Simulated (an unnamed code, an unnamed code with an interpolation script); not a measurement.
## In2S3 (R-3c): quasiparticle bands by Wannier interpolation

Aim: the G0W0 bands of In2S3 (R-3c) along the symmetry lines, with the gap off the mesh.

Method: LDA, Wannier functions and G0W0, plane waves, PAW, in the unnamed code.

### Step 1. Starting point

The structure is trigonal, space group R-3c (No. 167). Conventional cell: a = 6.561 Å, b = 6.561 Å, c = 17.570 Å, α = 90.00°, β = 90.00°, γ = 120.00°. Nearest to In lie 6 S at 2.51 to 2.75 Å. S has 4 In at 2.51 to 2.75 Å nearest. Farther neighbours and most contacts between anions are not listed.

The cell and positions come from the Crystallography Open Database and are kept as given unless a step says otherwise. The default PAW set here is soft_2. Its files were made with PBE.

### Step 2. LDA bands

The cheap functional maps the bands first; the places of the edges decide which points the dearer methods must see.

This step: DFT, LDA, plane waves, PAW.

The input, input.yaml:

```yaml
crystal:
  lattice:
    - [3.2805, 1.8939975581, 5.8566666667]
    - [-3.2805, 1.8939975581, 5.8566666667]
    - [0.0, -3.7879951162, 5.8566666667]
  atoms:
    - { symbol: In, position: [0.355, 0.355, 0.355] }
    - { symbol: In, position: [0.145, 0.145, 0.145] }
    - { symbol: In, position: [0.645, 0.645, 0.645] }
    - { symbol: In, position: [0.855, 0.855, 0.855] }
    - { symbol: S, position: [0.56, 0.94, 0.25] }
    - { symbol: S, position: [0.25, 0.56, 0.94] }
    - { symbol: S, position: [0.94, 0.25, 0.56] }
    - { symbol: S, position: [0.44, 0.06, 0.75] }
    - { symbol: S, position: [0.75, 0.44, 0.06] }
    - { symbol: S, position: [0.06, 0.75, 0.44] }
kpoints:
  mp_grid: { grid: [4, 4, 4] }
  band_path:
    path:
      - [[0.0, 0.0, 0.0], [0.5, 0.5, 0.5], [0.76361186, 0.23638814, 0.5]]
      - [[0.5, -0.23638814, 0.23638814], [0.5, 0.0, 0.0], [0.0, 0.0, 0.0], [0.36819407, -0.36819407, 0.0]]
      - [[0.63180593, 0.0, 0.36819407], [0.5, 0.0, 0.5], [0.0, 0.0, 0.0]]
    npoints: 10
hamiltonian:
  xc: lda
scf:
  occupations: { method: fermi_dirac, width: 0.02 }
  n_extra_bands: 116
output:
  eigenvalues: true
  fatbands: true
```

The run is started by

```
$ dft run input.yaml --threads 16 --pin off --max-ram 64512MiB --backend cuda --events-out ev --progress --plain --runs-dir out --devices 1 --max-vram 78GiB
```

Numbers of over 12 decimals in the logs are rounded to 6 here.

Output:

```text
scf.n_extra_bands = 116 over 44 filled bands (N_el = 88.0): the run solves 160 bands
GPUs: using 1 of 1 available (devices: 1).
Engine: dft, aarch64-unknown-linux-gnu
Pseudopotentials: kind: paw
Pseudopotential: In, paw, valence charge 13, recommended cutoff 420 eV (normal), In.paw
Pseudopotential: S, paw, valence charge 6, recommended cutoff 420 eV (normal), S.paw
Functional definition: SPW92
  exchange = slater_x
  correlation = pw_c
[...]
Crystal: 10 atoms, lattice volume = 218.334 Å³
Basis set: ecut = 420 eV, 4243 PW (Γ)
Bands: 160, of which v1, the nominal top of the filled ones, is band 44 counted from 1 (43 counted from 0)
Symmetry: 12 space group operations
Space group: R-3c (ITA 167), of the structure as read, at distance tolerance 6.0e-5 Å
k-points: 13 of 64
Non-local potential: In, projectors of the file, l = 0: 2, l = 1: 2, l = 2: 2, l = 3: 2
Non-local potential: S, projectors of the file, l = 0: 2, l = 1: 2, l = 2: 2
PAW form: soft (Blöchl's): semilocal exchange-correlation on the pseudo side does not see the compensation charge
PAW frozen core: In, regenerated for the run's functional, and the local potential with it (the file was generated under x = pbe(κ = 0.804, μ = 0.219515), c = pbe(β = 0.066725))
PAW frozen core: S, regenerated for the run's functional, and the local potential with it (the file was generated under x = pbe(κ = 0.804, μ = 0.219515), c = pbe(β = 0.066725))
PAW one-centre angular grid: In, 590 points (default); XC on 64 Gauss nodes
PAW one-centre angular grid: S, 110 points (default); XC on 64 Gauss nodes
Initial density: superposition of atomic densities (neutral atoms: chi_scale 0, normalization atom), corrected by the library's trained network
Initial wavefunctions: pseudopotential atomic-orbital guess
[...]
Functional: x = slater, c = lda
SCF iter   1: F=—  HF=-27051.437998 eV  |F-HF|=—  |Δ(HF+E_count)|=         —  Δρ=8.21e-3  dr2=1.29e-1  ethr=1.77e-3  ⟨swp⟩=5.9  Hψ=10605  notcnv=0  defer=613
preconditioner: auto → Resta (q_TF=auto, 2.345 Å⁻¹)  ε∞=1.7  [insulator: Δε(μ)=0.241 eV  Ē_g=27.624 eV  σ=0.020 eV  W_gap=0.99  n_scr=58 (ndim 8)  ℏωp=23.6 eV  f_vac=0.014  D(μ)=0.02/eV (n_scr^D=0)  ε∞_Penn≈1.7]
SCF iter   2: F=—  HF=-27051.389358 eV  |F-HF|=—  |Δ(HF+E_count)|=   4.86e-2  Δρ=3.43e-3  dr2=1.69e-2  ethr=1.46e-4  ⟨swp⟩=2.0  Hψ=2452  notcnv=0  defer=1379
SCF iter   3: F=—  HF=-27051.384090 eV  |F-HF|=—  |Δ(HF+E_count)|=   5.27e-3  Δρ=5.93e-4  dr2=4.78e-4  ethr=1.92e-5  ⟨swp⟩=2.8  Hψ=1272  notcnv=0  defer=1441
SCF iter   4: F=—  HF=-27051.384056 eV  |F-HF|=—  |Δ(HF+E_count)|=   3.47e-5  Δρ=1.55e-4  dr2=4.68e-5  ethr=5.43e-7  ⟨swp⟩=2.0  Hψ=1095  notcnv=0  defer=1441
SCF iter   5: F=—  HF=-27051.383926 eV  |F-HF|=—  |Δ(HF+E_count)|=   1.30e-4  Δρ=2.63e-5  dr2=2.12e-6  ethr=5.32e-8  ⟨swp⟩=2.0  Hψ=1211  notcnv=0  defer=1441
SCF iter   6: F=—  HF=-27051.383926 eV  |F-HF|=—  |Δ(HF+E_count)|=   1.19e-7  Δρ=1.01e-5  dr2=1.91e-7  ethr=2.41e-9  ⟨swp⟩=2.0  Hψ=936  notcnv=0  defer=1441
SCF iter   7: F=-27051.383926 eV  HF=-27051.383926 eV  |F-HF|=3.13e-10  |Δ(HF+E_count)|=   4.28e-8  Δρ=1.07e-6  dr2=2.72e-9  ethr=1.14e-10  ⟨swp⟩=11.4  Hψ=14004  notcnv=0
SCF 1 converged in 7 iterations: F = -27051.383926 eV  dr2 = 2.72e-9
[...]
concurrent solve slots: 15 of 16 are kept, ahead of what memory takes: no pass of the eigensolver takes more rounds on 15
[...]
NSCF: frozen V_eff on 73 k-points
SCF converged after 7 iterations
Free energy (F): -27051.383926 eV
Harris-Foulkes:  -27051.383926 eV  (|F-HF|=3.13e-10)
Internal energy: -27051.383918 eV  (E = F + TS)
E sigma→0 (E₀):  -27051.383922 eV
Entropy (-TS):   -0.000008 eV (-0.001 meV/atom)
Fermi energy:    7.010317 eV
--- Per-component energies (eV) ---
  E_band       = -174.648321
  E_kinetic    = 1621.610322
  E_local      = -5740.263794  (includes V_loc(G=0)·N_el)
  E_nonlocal   = 1665.034521
  E_hartree    = 2235.208866
  E_xc         = -1428.154163
  E_vxc        = -927.171959  (∫ρ·V_xc dr)
  E_paw        = -19486.435844  (= ΣΔE_a)
  E_vpaw       = -1264.276155  (= ΣTr[D̂ρ^β])
  E_aug_tail   = 0.000114  (compensation charges beyond the density's cutoff)
  E_ewald      = -5920.441271
  E_core_change = 2.057331  (= ΣΔE_core)
  E_smearing   = -0.000008  (= −TS)
  E_closure    = 0.000000  (closes the sum)
  Σ components = -27051.383926   (vs F -27051.383926, Δ=0.00e0)
--- Band table (eV; the first three rows and the last of 13) ---
  k-point 0: bands = [... 40 lower, 6.5003, 6.5003, 6.6063, 6.6063, 7.1567, 8.9995, 9.8748, 11.6309, ... 15 higher]
  k-point 1: bands = [... 40 lower, 6.2725, 6.2784, 6.6434, 6.8273, 8.7111, 8.9684, 10.0416, 10.9165, ... 15 higher]
  k-point 2: bands = [... 40 lower, 5.8735, 5.8735, 6.6861, 6.6861, 8.9986, 8.9986, 9.8767, 9.8767, ... 15 higher]
  k-point 12: bands = [... 40 lower, 6.5124, 6.5124, 6.5124, 6.5124, 8.7705, 8.7705, 10.2378, 10.2378, ... 15 higher]
```

It took 3.3 s on 1 × NVIDIA GB200 (shared by 2 runs) with 16 threads of Arm Neoverse V2, shared host; peak memory 1.2 GiB; 33 s of CPU time.

The column dr2 measures how far the density is from self-consistency, as an energy; F and HF (Harris–Foulkes) agree once it is small.

Numbers from this step:

| Item | Value |
| --- | --- |
| filled bands | 44 |
| gap | 0.3009 eV |
| valence top at | k = (0.147, -0.147, 0.000) |
| conduction bottom at | Γ |
| least direct gap | 0.5504 eV |

The gap is indirect, with the least direct gap 0.25 eV higher.

### Step 3. Wannier functions (In:5s In:5p S:3p) on 8×8×8

Localised functions give a small Hamiltonian that interpolates between mesh points at no cost.

This step: maximally localised Wannier functions, LDA, plane waves, PAW.

input.yaml, the sections that differ from step 2:

```yaml
kpoints:
  mp_grid: { grid: [4, 4, 4] }
scf:
  occupations: { method: fixed }
  n_extra_bands: 116
output:
  wannier:
    kmesh: [8, 8, 8]
    projections:
      - { species: In, l: s, shell: 5 }
      - { species: In, l: p, shell: 5 }
      - { species: S, l: p, shell: 3 }
    minimise: true
    write_hr: true
    seedname: w
    conv_tol: 1.0e-06
    max_iter: 20000
    stability_check: false
    disentanglement:
      window: [0.02, 16.65]
      frozen_window: [0.02, 10.16]
      conv_tol: 1.0e-08
# crystal, hamiltonian: as in step 2
```

Output:

```text
[...]
GPUs: using 1 of 1 available (devices: 1).
[...]
Crystal: 10 atoms, lattice volume = 218.334 Å³
Basis set: ecut = 420 eV, 4243 PW (Γ)
Bands: 160, of which v1, the nominal top of the filled ones, is band 44 counted from 1 (43 counted from 0)
Symmetry: 12 space group operations
[...]
k-points: 13 of 64
[...]
SCF iter   1: F=—  HF=-27051.438068 eV  |F-HF|=—  |Δ(HF+E_count)|=         —  Δρ=8.28e-3  dr2=1.32e-1  ethr=1.77e-3  ⟨swp⟩=4.8  Hψ=7198  notcnv=0  defer=1476
[...]
SCF iter   7: F=-27051.383925 eV  HF=-27051.383925 eV  |F-HF|=9.90e-10  |Δ(HF+E_count)|=   1.81e-8  Δρ=8.94e-7  dr2=2.34e-9  ethr=1.14e-10  ⟨swp⟩=13.0  Hψ=16846  notcnv=0
SCF 1 converged in 7 iterations: F = -27051.383925 eV  dr2 = 2.34e-9
[...]
NSCF: frozen V_eff on 13 k-points
the band table was solved once the SCF had ended and its energy, with any forces and stress, was formed, with the checks that follow a solve (7100 applications of the Hamiltonian). They found nothing against the state; the energy, forces and stress were not computed again (output.eigenvalues in the input reference)
[...]
the Wannier pass solved 68 of the 512 points of its mesh, and has the states at the others by symmetry: states obtained by the crystal's operations at points that were solved too leave a residual of 4.18e-13 eV (read by the count's bands and the next), within 8.33e-6 eV
SCF converged after 7 iterations
[...]
Wannier search: line search 1 of at most 20000: gauge-dependent spread (as the search counts it) 25.7535539 Å², largest recent change 2.2e0 Å² against conv_tol 1.0e-6 Å², 0 stops escaped
[...]
```

It took 31 s on 1 × NVIDIA GB200 (shared by 2 runs) with 16 threads; peak memory 2.7 GiB.

w.win, one line in 2:

```text
! dft wannier90 interface
! states of the run's bands (counted from 1): 1-69
num_wann  = 34
conv_tol = 1e-6
dis_win_min = 0.02
dis_froz_min = 0.02
dis_num_iter = 10000
guiding_centres = true

Ang
       -3.280500000020293       1.8939975580882837             5.8566666667
end unit_cell_cart
begin atoms_frac
In                     0.145                    0.145                    0.145
In                     0.855                    0.855                    0.855
S                       0.25                     0.56                     0.94
S                       0.44                     0.06                     0.75
S                       0.06                     0.75                     0.44
```

This step gave:

```yaml
gauge_invariant_spread: 101.8 Å²
diagonal_spread: 0.1064 Å²
off_diagonal_spread: 12.10 Å²
total_spread: 114.1 Å²
least_projectability: 0.2291
localisation_steps: 2006
disentanglement_steps: 469
r_m_s_interpolation_error: 2.96e-4 eV
r_m_s_error_near_the_gap: 3.20e-4 eV
```

Near the gap the model misses directly solved bands by 0.3 meV r.m.s. and by 2 meV at most in the window tested. This tests the starting bands, not the corrections carried with them.

Wannier functions, by row:

```tsv
function	x (Å)	y (Å)	z (Å)	spread (Å²)	nearest atom	distance (Å)
1	-0.494	0.667	6.101	4.8	In1	0.841
2	-0.494	-0.667	2.684	4.8	In2	0.841
3	0.494	-0.667	11.47	4.8	In3	0.841
4	0.494	0.667	14.89	4.8	In4	0.841
5	0	0	7.118	3.913	In1	0.881
6	0.824	0.095	6.101	4.8	In1	0.841
7	-0.33	-0.761	6.101	4.799	In1	0.841
8	0	0	1.667	3.913	In2	0.881
9	0.824	-0.095	2.684	4.8	In2	0.841
10	-0.33	0.761	2.684	4.799	In2	0.841
11	0	0	10.45	3.913	In3	0.881
12	-0.824	-0.095	11.47	4.8	In3	0.841
13	0.33	0.761	11.47	4.799	In3	0.841
14	0	0	15.9	3.913	In4	0.881
15	-0.824	0.095	14.89	4.8	In4	0.841
16	0.33	-0.761	14.89	4.799	In4	0.841
17	-1.154	1.894	10.25	2.246	S5	0.092
18	-1.285	1.894	10.25	2.291	S5	0.039
19	-1.31	1.894	10.25	2.268	S5	0.064
20	-1.062	-1.947	10.25	2.278	S6	0.091
21	-0.953	-2.054	10.27	2.259	S6	0.074
22	-1.031	-2.087	10.22	2.261	S6	0.069
23	2.219	0.053	10.24	2.278	S7	0.091
24	2.327	0.16	10.22	2.259	S7	0.074
25	2.25	0.193	10.28	2.261	S7	0.069
26	1.154	-1.894	7.321	2.246	S8	0.092
27	1.285	-1.894	7.321	2.291	S8	0.039
28	1.31	-1.894	7.321	2.268	S8	0.064
29	1.062	1.947	7.317	2.278	S9	0.091
30	0.953	2.054	7.296	2.259	S9	0.074
31	1.031	2.087	7.35	2.261	S9	0.069
32	-2.219	-0.053	7.325	2.278	S10	0.091
33	-2.327	-0.16	7.346	2.259	S10	0.074
34	-2.25	-0.193	7.292	2.261	S10	0.069
```

Frozen up to 3.30 eV; above it the model need not follow the bands. The electronic bands at the labelled points (eV, zero at the valence-band top):

```tsv
point	band 41	band 42	band 43	band 44	band 45	band 46	band 47	band 48
Γ	-0.36	-0.36	-0.25	-0.25	0.30	2.14	3.02	4.81
halfway	-0.42	-0.42	-0.23	-0.23	1.51	2.16	2.84	4.39
T	-0.34	-0.34	-0.34	-0.34	1.91	1.91	3.38	3.38
halfway	-0.84	-0.84	-0.46	-0.46	2.23	2.23	3.56	3.56
H2	-0.61	-0.61	-0.38	-0.38	2.31	2.31	2.97	2.97
jump to H0	-0.61	-0.61	-0.38	-0.38	2.31	2.31	2.97	2.97
halfway	-0.58	-0.58	-0.27	-0.27	2.13	2.13	2.86	2.86
L	-0.98	-0.98	-0.17	-0.17	2.14	2.14	3.02	3.02
halfway	-0.58	-0.58	-0.21	-0.03	1.86	2.11	3.19	4.12
Γ	-0.36	-0.36	-0.25	-0.25	0.30	2.14	3.02	4.81
halfway	-0.64	-0.23	-0.20	-0.01	2.05	2.15	3.26	3.58
S0	-0.63	-0.53	-0.49	-0.21	2.17	2.40	2.63	3.01
jump to S2	-0.63	-0.53	-0.49	-0.21	2.17	2.40	2.63	3.01
halfway	-0.84	-0.63	-0.28	-0.20	2.46	2.57	2.92	2.94
F	-0.94	-0.66	-0.22	-0.19	2.48	2.77	2.80	3.30
halfway	-0.62	-0.56	-0.33	-0.20	1.91	2.39	3.30	4.06
Γ	-0.36	-0.36	-0.25	-0.25	0.30	2.14	3.02	4.81
```

The same for Kohn-Sham, solved directly:

```tsv
point	band 41	band 42	band 43	band 44	band 45	band 46	band 47	band 48
Γ	-0.36	-0.36	-0.25	-0.25	0.30	2.14	3.02	4.78
T	-0.34	-0.34	-0.34	-0.34	1.91	1.91	3.38	3.38
H2	-0.61	-0.61	-0.38	-0.38	2.31	2.31	2.97	2.97
H0	-0.61	-0.61	-0.38	-0.38	2.31	2.31	2.97	2.97
L	-0.98	-0.98	-0.17	-0.17	2.14	2.14	3.02	3.02
Γ	-0.36	-0.36	-0.25	-0.25	0.30	2.14	3.02	4.78
S0	-0.63	-0.53	-0.49	-0.21	2.17	2.40	2.63	3.01
S2	-0.63	-0.53	-0.49	-0.21	2.17	2.40	2.63	3.01
F	-0.94	-0.66	-0.22	-0.19	2.48	2.77	2.80	3.30
Γ	-0.36	-0.36	-0.25	-0.25	0.30	2.14	3.02	4.78
```

### Step 4. G0W0 at every point of the mesh: 4×4×4 mesh, 1402 empty bands, screening to 200 eV

Now the one-shot GW correction: screening in the RPA, then the self-energy of the levels asked for.

This step: G0W0 on LDA, plane waves, PAW.

input.yaml, the sections that differ from step 3:

```yaml
scf:
  occupations: { method: fixed }
gw:
  n_empty_bands: 1402
  ecut_chi: 200.0
  qp_bands: [v18, c4]
  screening: { model: contour_deformation }
# crystal, kpoints, hamiltonian: as in step 3
# output: removed
```

Output:

```text
GPUs: using 1 of 1 available (devices: 1).
[...]
Crystal: 10 atoms, lattice volume = 218.334 Å³
Basis set: ecut = 420 eV, 4243 PW (Γ)
Bands: 54, of which v1, the nominal top of the filled ones, is band 44 counted from 1 (43 counted from 0)
Symmetry: 12 space group operations
[...]
k-points: 13 of 64
[...]
SCF iter   1: F=—  HF=-27051.432541 eV  |F-HF|=—  |Δ(HF+E_count)|=         —  Δρ=8.61e-3  dr2=1.44e-1  ethr=1.77e-3  ⟨swp⟩=5.1  Hψ=2255  notcnv=0  defer=101
[...]
SCF iter   7: F=-27051.383925 eV  HF=-27051.383925 eV  |F-HF|=1.44e-9  |Δ(HF+E_count)|=   5.43e-8  Δρ=1.39e-6  dr2=6.22e-9  ethr=1.14e-10  ⟨swp⟩=11.4  Hψ=2777  notcnv=0
SCF 1 converged in 7 iterations: F = -27051.383925 eV  dr2 = 6.22e-9
[...]
G₀W₀ screening: q 1/13
[... further progress lines ...]
[...]
SCF converged after 7 iterations
Free energy (F): -27051.383925 eV
[...]
Internal energy: -27051.383925 eV  (E = F + TS)
E sigma→0 (E₀):  -27051.383925 eV
Fermi energy:    6.827375 eV
[...]
10    36      4.6064   -17.4472     2.7109   -14.3400  0.6459     4.1870     4.2101  root
    10    37      4.9440   -17.9567     2.3535   -15.1745  0.6829     4.4874     4.5152  root
    10    38      5.3942   -17.5891     2.4104   -14.7327  0.6827     4.9173     4.9482  root
    10    39      5.7623   -17.4461     2.2950   -14.7039  0.6883     5.2854     5.3151  root
    10    40      5.8617   -17.7632     2.2959   -15.0049  0.6926     5.3663     5.3993  root
    10    41      5.9432   -17.9257     2.1507   -15.3194  0.6995     5.4571     5.4875  root
    10    42      6.2799   -18.5424     1.9217   -16.1608  0.7108     5.7896     5.8200  root
    10    43      6.2964   -18.2031     2.0938   -15.6429  0.7031     5.7973     5.8300  root
    10    44      6.4568   -18.3302     2.0711   -15.7896  0.7031     5.9536     5.9872  root
    10    45      8.9532   -11.0815    -3.8522   -15.1902  0.7380     9.2148     9.2097  root
    10    46      9.4469   -10.8226    -4.2238   -15.3563  0.7364     9.7655     9.7568  root
    10    47     10.1065   -11.1716    -4.4638   -15.9658  0.7332    10.4474    10.4369  root
    10    48     10.6113   -10.6073    -4.7172   -15.6698  0.7254    10.9692    10.9565  root
    11    27      1.3484   -18.2428     3.4347   -14.3822  0.7165     0.9008     0.9225  root
[...]
12    44      6.5125   -18.5115     2.0130   -16.0293  0.7069     6.0102     6.0433  root
    12    45      8.7705   -10.6942    -3.9223   -14.8957  0.7437     9.0561     9.0498  root
    12    46      8.7705   -10.6942    -3.9223   -14.8957  0.7437     9.0561     9.0498  root
    12    47     10.2378    -9.6850    -4.4498   -14.4601  0.7460    10.5732    10.5631  root
    12    48     10.2378    -9.6850    -4.4498   -14.4601  0.7460    10.5732    10.5631  root
```

It took 3.1 min on 1 × NVIDIA GB200 (shared by 2 runs) with 16 threads; peak memory 4.9 GiB.

Numbers from this step:

* bands summed: 1446
* RPA ε∞ on this mesh (eigenvalues): 14.33, 14.33, 17.76
* plane waves in the screening matrix: 1405
* q-points in the mesh: 64
* G0W0 gap on the mesh: 1.094 eV
* k of the valence top: 0, 0, 0.25
* k of the conduction bottom: 0, 0, 0
* starting gap on the mesh: 0.3294 eV
* Z at the valence top: 0.7067
* Z at the conduction bottom: 0.7583
* least direct G0W0 gap on the computed points: 1.307 eV

The gap on the mesh goes from 0.33 eV to 1.09 eV, a correction of +0.76 eV. Between the two edge states, bare exchange in place of the xc potential would open the gap by 6.37 eV, and correlation takes back 5.60 eV. The start differs from the 0.30 eV found before because this mesh misses an edge.

### Step 5. Interpolating the corrections

A script adds the corrections, carried to the Wannier functions and back, to the LDA levels, along the path and on a 9×9×9 mesh.

| Property | Result |
| --- | --- |
| G0W0 gap over the zone | 1.064 eV |
| conduction bottom at | Γ |
| starting gap over the zone | 0.3 eV |
| least direct G0W0 gap | 1.307 eV |
| G0W0 gap on the mesh | 1.094 eV |
| valence width, start | 6.684 eV |
| valence width, G0W0 | 6.659 eV |
| gap by a rigid shift | 1.065 eV |

Levels solved directly plus the interpolated quasiparticle correction. Limits: finite bands, cutoff and mesh; no spin-orbit coupling. The quasiparticle bands at the labelled points (eV, zero at the valence-band top of each set):

```tsv
point	band 41	band 42	band 43	band 44	band 45	band 46
Γ	-0.37	-0.31	-0.24	-0.24	1.07	2.84
halfway	-0.41	-0.41	-0.24	-0.24	2.14	2.92
T	-0.35	-0.35	-0.35	-0.35	2.66	2.66
halfway	-0.84	-0.84	-0.47	-0.47	2.98	2.98
H2	-0.61	-0.61	-0.38	-0.38	3.06	3.06
jump to H0	-0.61	-0.61	-0.38	-0.38	3.06	3.06
halfway	-0.58	-0.58	-0.27	-0.27	2.87	2.87
L	-0.97	-0.97	-0.17	-0.17	2.88	2.88
halfway	-0.58	-0.55	-0.21	-0.03	2.56	2.80
Γ	-0.37	-0.31	-0.24	-0.24	1.07	2.84
halfway	-0.62	-0.22	-0.18	-0.01	2.74	2.87
S0	-0.64	-0.53	-0.49	-0.19	2.90	3.16
jump to S2	-0.64	-0.52	-0.49	-0.19	2.90	3.16
halfway	-0.85	-0.62	-0.28	-0.19	3.19	3.34
F	-0.94	-0.65	-0.21	-0.19	3.20	3.56
halfway	-0.62	-0.56	-0.33	-0.20	2.58	3.11
Γ	-0.37	-0.31	-0.24	-0.24	1.07	2.84
```

The same for LDA:

```tsv
point	band 41	band 42	band 43	band 44	band 45	band 46
Γ	-0.36	-0.36	-0.25	-0.25	0.30	2.14
T	-0.34	-0.34	-0.34	-0.34	1.91	1.91
H2	-0.61	-0.61	-0.38	-0.38	2.31	2.31
H0	-0.61	-0.61	-0.38	-0.38	2.31	2.31
L	-0.98	-0.98	-0.17	-0.17	2.14	2.14
Γ	-0.36	-0.36	-0.25	-0.25	0.30	2.14
S0	-0.63	-0.53	-0.49	-0.21	2.17	2.40
S2	-0.63	-0.53	-0.49	-0.21	2.17	2.40
F	-0.94	-0.66	-0.22	-0.19	2.48	2.77
Γ	-0.36	-0.36	-0.25	-0.25	0.30	2.14
```

Minima of the lowest conduction band, from levels solved directly at the displaced points, plus the interpolated correction; masses are left empty at degenerate points, on flat bands and where the interpolated correction rules the curvature; G0W0 masses are rough. Conduction valleys, by row:

```tsv
point	k (reciprocal lattice)	valleys in the zone	G0W0 level above the valence top (eV)	LDA level above the valence top (eV)	G0W0 principal masses (m_e)	LDA principal masses (m_e)
Γ	0.000 0.000 0.000	1	1.064	0.3	0.090 0.108 0.108	0.052 0.067 0.067
```

Second differences of levels solved directly at the displaced points, plus the interpolated correction, at the quasiparticle band edges; no spin-orbit coupling; left empty where the band is flat or the interpolated correction rules the curvature. Effective masses, by row:

```tsv
carrier	point	Cartesian direction	band	LDA mass (m_e)	G0W0 mass (m_e)
hole	0.155 -0.155 -0.000	100	44	0.982	1.046
hole	0.155 -0.155 -0.000	010	44	0.598	0.62
hole	0.155 -0.155 -0.000	001	44	0.624	0.633
hole	0.155 -0.155 -0.000	110	44	0.743	0.778
hole	0.155 -0.155 -0.000	111	44	1.521	1.58
```

Corrections by starting level (eV, on the run's own energy scale, so only their differences matter):

```tsv
start	correction
-6.65	−0.44
-5.56	−0.44
-4.78	−0.41
-3.73	−0.40
-3.19	−0.39
-2.74	−0.40
-2.30	−0.36
-1.73	−0.42
-1.40	−0.45
-0.97	−0.46
-0.56	−0.43
-0.35	−0.47
-0.18	−0.46
-0.07	−0.47
2.19	+0.29
3.03	+0.33
4.41	+0.32
```

(Part 1 of 2 ends here.)

[Paths, hosts, dates, memory and timing lines, banners, echoed tables and standing remarks are left out of the program output.]

[Logs are printed without paths, hosts, clocks, repeated set-up lines and the standing remarks that a program may print on its own settings, such as how far it seeks lower states.]

[Runs of the session that timed out or met a known fault of the program may be left out.]

[Hosts, paths, dates, database ids (printed as entryN), source tags and the programs' standing remarks are cut or masked in the printed files.]
